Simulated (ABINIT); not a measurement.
**Cl (Cmce): a self-consistent loop beyond G0W0, cycle by cycle**

Aim: iterate the self-energy on Cl (Cmce) and follow the gap from cycle to cycle.

Program: ABINIT 10.8.3. Level of theory: PBE and many-body steps on it, plane waves. Results are calculated unless marked as measured.

### 1. The structure

The structure is orthorhombic, space group Cmce (No. 64). Conventional cell: a = 6.290 Å, b = 4.500 Å, c = 8.210 Å, α = 90.00°, β = 90.00°, γ = 90.00°. Nearest to Cl lie 1 Cl at 2.02 Å.

As a file:

```cif
data_structure
_symmetry_space_group_name_H-M 'P 1'
_symmetry_Int_Tables_number 1
_cell_length_a 3.8670
_cell_length_b 3.8670
_cell_length_c 8.2100
_cell_angle_alpha 90.000
_cell_angle_beta 90.000
_cell_angle_gamma 71.161
_cell_volume 116.19
loop_
_atom_site_label
_atom_site_type_symbol
_atom_site_fract_x
_atom_site_fract_y
_atom_site_fract_z
_atom_site_occupancy
Cl1 Cl 0.87000 0.13000 0.10000 1
Cl2 Cl 0.63000 0.37000 0.60000 1
Cl3 Cl 0.13000 0.87000 0.90000 1
Cl4 Cl 0.37000 0.63000 0.40000 1
```

The cell and positions come from the Crystallography Open Database and are kept as given unless a step says otherwise.

### 2. Empty states on the mesh, 4×4×2 mesh, 111 bands

This step: ABINIT 10.8.3; DFT, PBE, plane waves, norm-conserving pseudopotentials.

The sums over transitions need many empty states on a uniform mesh; this step solves for them.

run.abi reads:

```
acell 3*1.0 Angstrom
rprim 
  3.145000000000 -2.250000000000 0.000000000000
  3.145000000000 2.250000000000 0.000000000000
  0.000000000000 0.000000000000 8.210000000000
ntypat 1
znucl 17
natom 4
typat 1 1 1 1
xred 
  0.870000000000 0.130000000000 0.100000000000
  0.630000000000 0.370000000000 0.600000000000
  0.130000000000 0.870000000000 0.900000000000
  0.370000000000 0.630000000000 0.400000000000
pp_dirpath "pseudos"
pseudos "Cl.upf"
ecut 25
ngkpt 4 4 2
nshiftk 1
shiftk 0 0 0
kptopt 1
chksymbreak 0
iscf -2
irdden 1
istwfk *1
nband 111
nbdbuf 10
tolwfr 1e-09
nstep 60
prtvol 0
indata_prefix "in"
outdata_prefix "out"
tmpdata_prefix "tmp"
```

Command:

```console
$ OMP_NUM_THREADS=1 mpirun -n 4 abinit run.abi > log
```

Numbers of over 12 decimals in the logs are rounded to 6 here.

The program printed:

```text
.Version 10.8.3 of ABINIT. v10.8.2 released Aug 2026.

 Symmetries : space group Cm c a (# 64); Bravais oC (1-face-center ortho.)
[... echo of the input left out ...]
== DATASET  1 ==================================================================
-   mpi_nproc: 4, omp_nthreads: 1 (-1 if OMP is not activated)

--- !DatasetInfo
iteration_state: {dtset: 1, }
dimensions: {natom: 4, nkpt: 14, mband: 111, nsppol: 1, nspinor: 1, nspden: 1, mpw: 4726, }
cutoff_energies: {ecut:  25.0, pawecutdg:  -1.0, }
[...]
1.48100    1.53866    1.54060    1.54433    1.55707    1.56311    1.56991    1.57106
   1.58904    1.58996    1.59901    1.59923    1.60042    1.60063    1.63677    1.63964
   1.64306    1.65242    1.67894    1.68372    1.70064    1.70793    1.71910
 prteigrs : prtvol=0 or 1, do not print more k-points.

== END DATASET(S) ==============================================================
================================================================================

 -outvars: echo values of variables after computation  --------
            nband         111
             nkpt          14
          spgroup          64
 [... the other variables as echoed above ...]

 Calculation completed.
```

The job ended after 4.1 min (4 MPI ranks of AMD EPYC 7571, shared host; peak memory 0.42 GiB).

Numbers from this step:

| Item | Value |
| --- | --- |
| gap | 2.469 eV |
| k of the valence top | 0.5, 0.5, 0 |
| k of the conduction bottom | 0, 0, 0 |
| least direct gap | 2.525 eV |
| k points computed | 14 |
| lowest point of the top converged band, above the valence top | 43.76 eV |

On this mesh the gap is 2.469 eV.

The density comes from a self-consistent run that is not shown.

### 3. Screening, 4×4×2 mesh, 101 bands, screening to 108.8 eV

The RPA dielectric matrix is built and inverted for each q.

This step: RPA screening on PBE, plane waves, norm-conserving pseudopotentials.

run.abi, as its differences from that of step 2:

```diff
@@ -22,10 +22,11 @@
 chksymbreak 0
-iscf -2
-irdden 1
 istwfk *1
-nband 111
-nbdbuf 10
-tolwfr 1e-09
-nstep 60
-prtvol 0
+occopt 1
+irdwfk 1
+optdriver 3
+nband 101
+ecuteps 4
+inclvkb 2
+awtr 1
+symchi 1
 indata_prefix "in"
```

The program printed:

```text
.Version 10.8.3 of ABINIT. v10.8.2 released Aug 2026.

 Symmetries : space group Cm c a (# 64); Bravais oC (1-face-center ortho.)
[... echo of the input left out ...]
== DATASET  1 ==================================================================
-   mpi_nproc: 4, omp_nthreads: 1 (-1 if OMP is not activated)

--- !DatasetInfo
iteration_state: {dtset: 1, }
dimensions: {natom: 4, nkpt: 14, mband: 101, nsppol: 1, nspinor: 1, nspden: 1, mpw: 4726, }
cutoff_energies: {ecut:  25.0, pawecutdg:  -1.0, }
electrons: {nelect:   2.80000000E+01, charge:   0.00000000E+00, occopt:   1.00000000E+00, tsmear:   1.00000000E-02, }

 SCREENING: Calculation of the susceptibility and dielectric matrices

 Based on a program developped by R.W. Godby, V. Olevano, G. Onida, and L. Reining.
 Incorporated in ABINIT by V. Olevano, G.-M. Rignanese, and M. Torrent.
.Using double precision arithmetic ; gwpc =  8

[... cell and pseudopotentials left out ...]
--------------------------------------------------------------------------------

 ==== K-mesh for the wavefunctions ====
 Number of points in the irreducible wedge :    14
[... list of points left out ...]
 Together with  8 symmetry operations and time-reversal symmetry
 yields    32 points in the full Brillouin Zone.

 ==== Q-mesh for the screening function ====
 Number of points in the irreducible wedge :    14
[... list of points left out ...]
 Together with  8 symmetry operations and time-reversal symmetry
 yields    32 points in the full Brillouin Zone.

 setmesh: FFT mesh size selected  =    24x   24x   50
          total number of points  =        28800

 vcoul_init : cutoff-mode = AUXILIARY_FUNCTION
 q-points for optical limit:   1
     1)      0.000010    0.000020    0.000030

- screening: taking advantage of time-reversal symmetry
- Maximum band index for partially occupied states nbvw = 14
- Remaining bands to be divided among processors   nbcw = 87
- Number of bands treated by each node ~21

 Number of electrons calculated from density =   28.0000; Expected =   28.0000
 average of density, n =  0.035710
 r_s =    1.8838
 omega_plasma =   18.2284 [eV]

 calculating chi0 at frequencies [eV] :
  1    0.000000E+00    0.000000E+00
  2    0.000000E+00    1.822838E+01

--------------------------------------------------------------------------------
  q-point number  1        q = ( 0.000000, 0.000000, 0.000000) [r.l.u.]
--------------------------------------------------------------------------------
[... chi0 elements left out ...]
 For q-point:  0.000010 0.000020 0.000030
  dielectric constant =   2.8165
  dielectric constant without local fields =   3.4583

  Average fulfillment of the sum rule on Im[epsilon] for q-point    1 :     66.23  [%]
[... wings left out ...]
  q-point number  2        q = ( 0.250000, 0.000000, 0.000000) [r.l.u.]
--------------------------------------------------------------------------------
[... chi0 elements left out ...]
  Average fulfillment of the sum rule on Im[epsilon] for q-point    2 :     71.29  [%]

 [... 12 further q-points ...]
```

Run time: 5.6 min. Hardware: 4 MPI ranks; peak memory 1.4 GiB; 22 min of CPU time.

This step gave:

```
ε∞ with local fields, on this mesh, along the program's q direction : 2.817
the same without local fields                                       : 3.458
plasma frequency                                                    : 18.23 eV
plane waves in the screening matrix                                 : 299
```

Local fields lower ε∞ by 19 %. On a Γ-centred mesh this coarse the value itself is usually too large, while a short band sum pulls it down.

### 4. G0W0

The self-energy is evaluated for the states that the input lists, and the levels follow from it, in one-shot runs by the linearised quasiparticle equation.

This step: G0W0 on PBE, plane waves, norm-conserving pseudopotentials.

run.abi, as its differences from that of step 3:

```diff
@@ -25,8 +25,17 @@
 irdwfk 1
-optdriver 3
+optdriver 4
 nband 101
+gwcalctyp 0
+ecutsigx 25
+symsigma 1
+nkptgw 2
+kptgw 
+  0.5000000000 0.5000000000 0.0000000000
+  0.0000000000 0.0000000000 0.0000000000
+bdgw 
+  13 16
+  13 16
 ecuteps 4
-inclvkb 2
-awtr 1
-symchi 1
+irdscr 1
+ppmodel 1
 indata_prefix "in"
```

The program printed:

```text
.Version 10.8.3 of ABINIT. v10.8.2 released Aug 2026.

 Symmetries : space group Cm c a (# 64); Bravais oC (1-face-center ortho.)
[... echo of the input left out ...]
== DATASET  1 ==================================================================
-   mpi_nproc: 4, omp_nthreads: 1 (-1 if OMP is not activated)

--- !DatasetInfo
iteration_state: {dtset: 1, }
dimensions: {natom: 4, nkpt: 14, mband: 101, nsppol: 1, nspinor: 1, nspden: 1, mpw: 4726, }
cutoff_energies: {ecut:  25.0, pawecutdg:  -1.0, }
electrons: {nelect:   2.80000000E+01, charge:   0.00000000E+00, occopt:   1.00000000E+00, tsmear:   1.00000000E-02, }

 SIGMA: Calculation of the GW corrections

 Based on a program developped by R.W. Godby, V. Olevano, G. Onida, and L. Reining.
 Incorporated in ABINIT by V. Olevano, G.-M. Rignanese, and M. Torrent.
.Using double precision arithmetic ; gwpc =  8

[... cell and pseudopotentials left out ...]
--------------------------------------------------------------------------------

 ==== K-mesh for the wavefunctions ====
 Number of points in the irreducible wedge :    14
[... list of points left out ...]
 Together with  8 symmetry operations and time-reversal symmetry
 yields    32 points in the full Brillouin Zone.

 ==== Q-mesh for screening function ====
 Number of points in the irreducible wedge :    14
[... list of points left out ...]
 Together with  8 symmetry operations and time-reversal symmetry
 yields    32 points in the full Brillouin Zone.

 vcoul_init : cutoff-mode = AUXILIARY_FUNCTION
 q-points for optical limit:   1
     1)      0.000010    0.000020    0.000030
 setmesh: FFT mesh size selected  =    36x   36x   72
          total number of points  =        93312

 Number of electrons calculated from density =   28.0000; Expected =   28.0000
 average of density, n =  0.035710
 r_s =    1.8838
 omega_plasma =   18.2284 [eV]

 === KS Band Gaps ===
  >>>> For spin  1
   Minimum direct gap =   2.5251 [eV], located at k-point      :   0.0000  0.0000  0.0000
   Fundamental gap    =   2.4691 [eV], Top of valence bands at :   0.5000  0.5000  0.0000
                                       Bottom of conduction at :   0.0000  0.0000  0.0000
 SIGMA fundamental parameters:
 PLASMON POLE MODEL  1
 number of plane-waves for SigmaX                 4675
 number of plane-waves for SigmaC and W            299
 number of plane-waves for wavefunctions          4675
 number of bands                                   101
 number of independent spin polarizations            1
 number of spinorial components                      1
 number of k-points in IBZ                          14
 number of q-points in IBZ                          14
 number of symmetry operations                       8
 number of k-points in BZ                           32
 number of q-points in BZ                           32
 number of frequencies for dSigma/dE                 9
 frequency step for dSigma/dE [eV]                0.25
 number of omega for Sigma on real axis              0
 max omega for Sigma on real axis  [eV]           0.00
 zcut for avoiding poles [eV]                     0.10

 EPSILON^-1 parameters (SCR file):
 dimension of the eps^-1 matrix on file            299
 dimension of the eps^-1 matrix used               299
 number of plane-waves for wavefunctions          4675
 number of bands                                   101
 number of q-points in IBZ                          14
 number of frequencies                               2
 number of real frequencies                          1
 number of imag frequencies                          1

 matrix elements of self-energy operator (all in [eV])

 Perturbative Calculation

--- !SelfEnergy_ee
iteration_state: {dtset: 1, }
kpoint     : [   0.500,    0.500,    0.000, ]
spin       : 1
KS_gap     :    2.546
QP_gap     :    5.775
Delta_QP_KS:    3.229
data: !SigmaeeData |
     Band     E0 <VxcDFT>   SigX SigC(E0)      Z dSigC/dE  Sig(E)    E-E0       E
       13  -1.186 -14.321 -18.741   2.716   0.790  -0.265 -15.668  -1.347  -2.533
       14  -0.824 -14.674 -19.122   2.694   0.793  -0.260 -16.066  -1.392  -2.216
       15   1.722 -14.106  -8.998  -2.797   0.795  -0.258 -12.269   1.837   3.560
       16   1.912 -14.243  -9.064  -2.811   0.793  -0.261 -12.365   1.878   3.790

--- !SelfEnergy_ee
iteration_state: {dtset: 1, }
kpoint     : [   0.000,    0.000,    0.000, ]
spin       : 1
KS_gap     :    2.525
QP_gap     :    5.688
Delta_QP_KS:    3.163
data: !SigmaeeData |
     Band     E0 <VxcDFT>   SigX SigC(E0)      Z dSigC/dE  Sig(E)    E-E0       E
       13  -0.970 -14.511 -19.022   2.721   0.793  -0.262 -15.930  -1.419  -2.389
       14  -0.880 -14.708 -19.184   2.726   0.792  -0.262 -16.095  -1.387  -2.267
       15   1.645 -13.980  -8.981  -2.771   0.797  -0.255 -12.204   1.776   3.421
       16   2.208 -14.626  -9.222  -2.936   0.789  -0.267 -12.679   1.948   4.155

== END DATASET(S) ==============================================================
================================================================================

 -outvars: echo values of variables after computation  --------
           etotal      0.0000000000E+00
            nband         101
             nkpt          14
          spgroup          64
 [... the other variables as echoed above ...]

 Calculation completed.
```

Wall time 35 s (4 MPI ranks); peak memory 1.4 GiB.

Numbers from this step:

```yaml
g0w0_gap_on_the_points_computed: 5.637 eV
starting_gap_on_the_mesh: 2.469 eV
k_of_the_valence_top: 0.5, 0.5, 0
k_of_the_conduction_bottom: 0, 0, 0
z_at_the_valence_top: 0.793
z_at_the_conduction_bottom: 0.797
least_direct_g0w0_gap_on_the_computed_points: 5.688 eV
```

The gap on the mesh goes from 2.47 eV to 5.64 eV, a correction of +3.17 eV.

### 5. QSGW, cycle 1

This step: QSGW on PBE, plane waves, norm-conserving pseudopotentials.

run.abi, as its differences from that of step 4:

```diff
@@ -27,12 +27,36 @@
 nband 101
-gwcalctyp 0
+gwcalctyp 28
 ecutsigx 25
-symsigma 1
-nkptgw 2
+symsigma 0
+nkptgw 14
 kptgw 
+  0.0000000000 0.0000000000 0.0000000000
+  0.2500000000 0.0000000000 0.0000000000
+  0.5000000000 0.0000000000 0.0000000000
+  0.2500000000 0.2500000000 0.0000000000
+  0.5000000000 0.2500000000 0.0000000000
+  -0.2500000000 0.2500000000 0.0000000000
   0.5000000000 0.5000000000 0.0000000000
-  0.0000000000 0.0000000000 0.0000000000
+  0.0000000000 0.0000000000 0.5000000000
+  0.2500000000 0.0000000000 0.5000000000
+  0.5000000000 0.0000000000 0.5000000000
+  0.2500000000 0.2500000000 0.5000000000
+  0.5000000000 0.2500000000 0.5000000000
+  -0.2500000000 0.2500000000 0.5000000000
+  0.5000000000 0.5000000000 0.5000000000
 bdgw 
-  13 16
-  13 16
+  5 20
+  5 20
+  5 20
+  5 20
+  5 20
+  5 20
+  5 20
+  5 20
+  5 20
+  5 20
+  5 20
+  5 20
+  5 20
+  5 20
 ecuteps 4
@@ -40,2 +64,3 @@
 ppmodel 1
+rhoqpmix 0.3
 indata_prefix "in"
```

The program printed:

```text
.Version 10.8.3 of ABINIT. v10.8.2 released Aug 2026.

 Symmetries : space group Cm c a (# 64); Bravais oC (1-face-center ortho.)
[... echo of the input left out ...]
== DATASET  1 ==================================================================
-   mpi_nproc: 4, omp_nthreads: 1 (-1 if OMP is not activated)

--- !DatasetInfo
iteration_state: {dtset: 1, }
dimensions: {natom: 4, nkpt: 14, mband: 101, nsppol: 1, nspinor: 1, nspden: 1, mpw: 4726, }
cutoff_energies: {ecut:  25.0, pawecutdg:  -1.0, }
electrons: {nelect:   2.80000000E+01, charge:   0.00000000E+00, occopt:   1.00000000E+00, tsmear:   1.00000000E-02, }

 SIGMA: Calculation of the GW corrections

 Based on a program developped by R.W. Godby, V. Olevano, G. Onida, and L. Reining.
 Incorporated in ABINIT by V. Olevano, G.-M. Rignanese, and M. Torrent.
.Using double precision arithmetic ; gwpc =  8

[... cell and pseudopotentials left out ...]
--------------------------------------------------------------------------------

 ==== K-mesh for the wavefunctions ====
 Number of points in the irreducible wedge :    14
[... list of points left out ...]
 Together with  8 symmetry operations and time-reversal symmetry
 yields    32 points in the full Brillouin Zone.

 ==== Q-mesh for screening function ====
 Number of points in the irreducible wedge :    14
[... list of points left out ...]
 Together with  8 symmetry operations and time-reversal symmetry
 yields    32 points in the full Brillouin Zone.

 vcoul_init : cutoff-mode = AUXILIARY_FUNCTION
 q-points for optical limit:   1
     1)      0.000010    0.000020    0.000030
 setmesh: FFT mesh size selected  =    36x   36x   72
          total number of points  =        93312

 Number of electrons calculated from density =   28.0000; Expected =   28.0000
[...]
spin       : 1
KS_gap     :    2.832
QP_gap     :    6.805
Delta_QP_KS:    3.972
data: !SigmaeeData |
     Band     E_DFT   <VxcDFT>   E(N-1)  <Hhartree>   SigX  SigC[E(N-1)]    Z     dSigC/dE  Sig[E(N)]  DeltaE  E(N)_pert E(N)_diago
[...]
--- !SelfEnergy_ee
iteration_state: {dtset: 1, }
kpoint     : [   0.500,    0.500,    0.500, ]
spin       : 1
KS_gap     :    3.032
QP_gap     :    7.146
Delta_QP_KS:    4.114
data: !SigmaeeData |
     Band     E_DFT   <VxcDFT>   E(N-1)  <Hhartree>   SigX  SigC[E(N-1)]    Z     dSigC/dE  Sig[E(N)]  DeltaE  E(N)_pert E(N)_diago
[...]
19     9.008    -8.922     9.008    17.930    -4.230    -3.279     1.000     0.000    -7.509     1.413    10.421    10.423
       20     9.008    -8.922     9.008    17.930    -4.230    -3.279     1.000     0.000    -7.509     1.413    10.421    10.424

 New Fermi energy :        2.592274E-02 Ha ,    7.053936E-01 eV

 === QP Band Gaps ===
  >>>> For spin  1
   Minimum direct gap =   6.5084 [eV], located at k-point      :   0.0000  0.0000  0.0000
   Fundamental gap    =   6.3167 [eV], Top of valence bands at :   0.5000  0.0000  0.5000
                                       Bottom of conduction at :   0.2500  0.0000  0.0000

 writing QP data on file : out_QPS

 Convergence of QP corrections
 >>>>> For spin  1 <<<<<
.  kptgw no:  1; Maximum DeltaE = (  -1.706   0.000) for band index: 12
.  kptgw no:  2; Maximum DeltaE = (  -1.652   0.000) for band index: 12
.  kptgw no:  3; Maximum DeltaE = (  -1.740   0.000) for band index: 11
[...]
.  kptgw no: 13; Maximum DeltaE = (  -1.799   0.000) for band index: 11
.  kptgw no: 14; Maximum DeltaE = (  -1.743   0.000) for band index: 12

== END DATASET(S) ==============================================================
================================================================================

 -outvars: echo values of variables after computation  --------
           etotal      0.0000000000E+00
            nband         101
             nkpt          14
          spgroup          64
 [... the other variables as echoed above ...]

 Calculation completed.
```

Wall time 15 min (4 MPI ranks); peak memory 2.3 GiB.

Numbers from this step:

| Property | Result |
| --- | --- |
| quasiparticle gap on the mesh | 6.317 eV |
| gap of the density functional on the mesh | 2.469 eV |
| k of the valence top | 0.5, 0, 0.5 |
| k of the conduction bottom | 0.25, 0, 0 |
| Z at the valence top | 1 |
| Z at the conduction bottom | 1 |
| least direct quasiparticle gap on the computed points | 6.508 eV |

Against G0W0 in ABINIT (4×4×2 mesh, 101 bands, screening to 108.8 eV, Godby-Needs plasmon pole), the gap moves by +0.680 eV.

[end of part 1 of 3]

[Paths, hosts, dates, memory and timing lines, banners, echoed tables and standing remarks are left out of the program output.]

[Logs are printed without paths, hosts, clocks, repeated set-up lines and the standing remarks that a program may print on its own settings, such as how far it seeks lower states.]

[Runs of the session that timed out or met a known fault of the program may be left out.]

[Hosts, paths, dates, database ids (printed as entryN), source tags and the programs' standing remarks are cut or masked in the printed files.]

[G0W0 gaps are taken among the corrected bands and points alone; a level outside them can change the order at an edge.]

[Where the unnamed code stands beside ABINIT at settings called matched, ABINIT's density can come from a denser mesh and the files from another edition; pairs whose starting gaps differed by over 0.03 eV were left out, so agreement reads better than it is.]
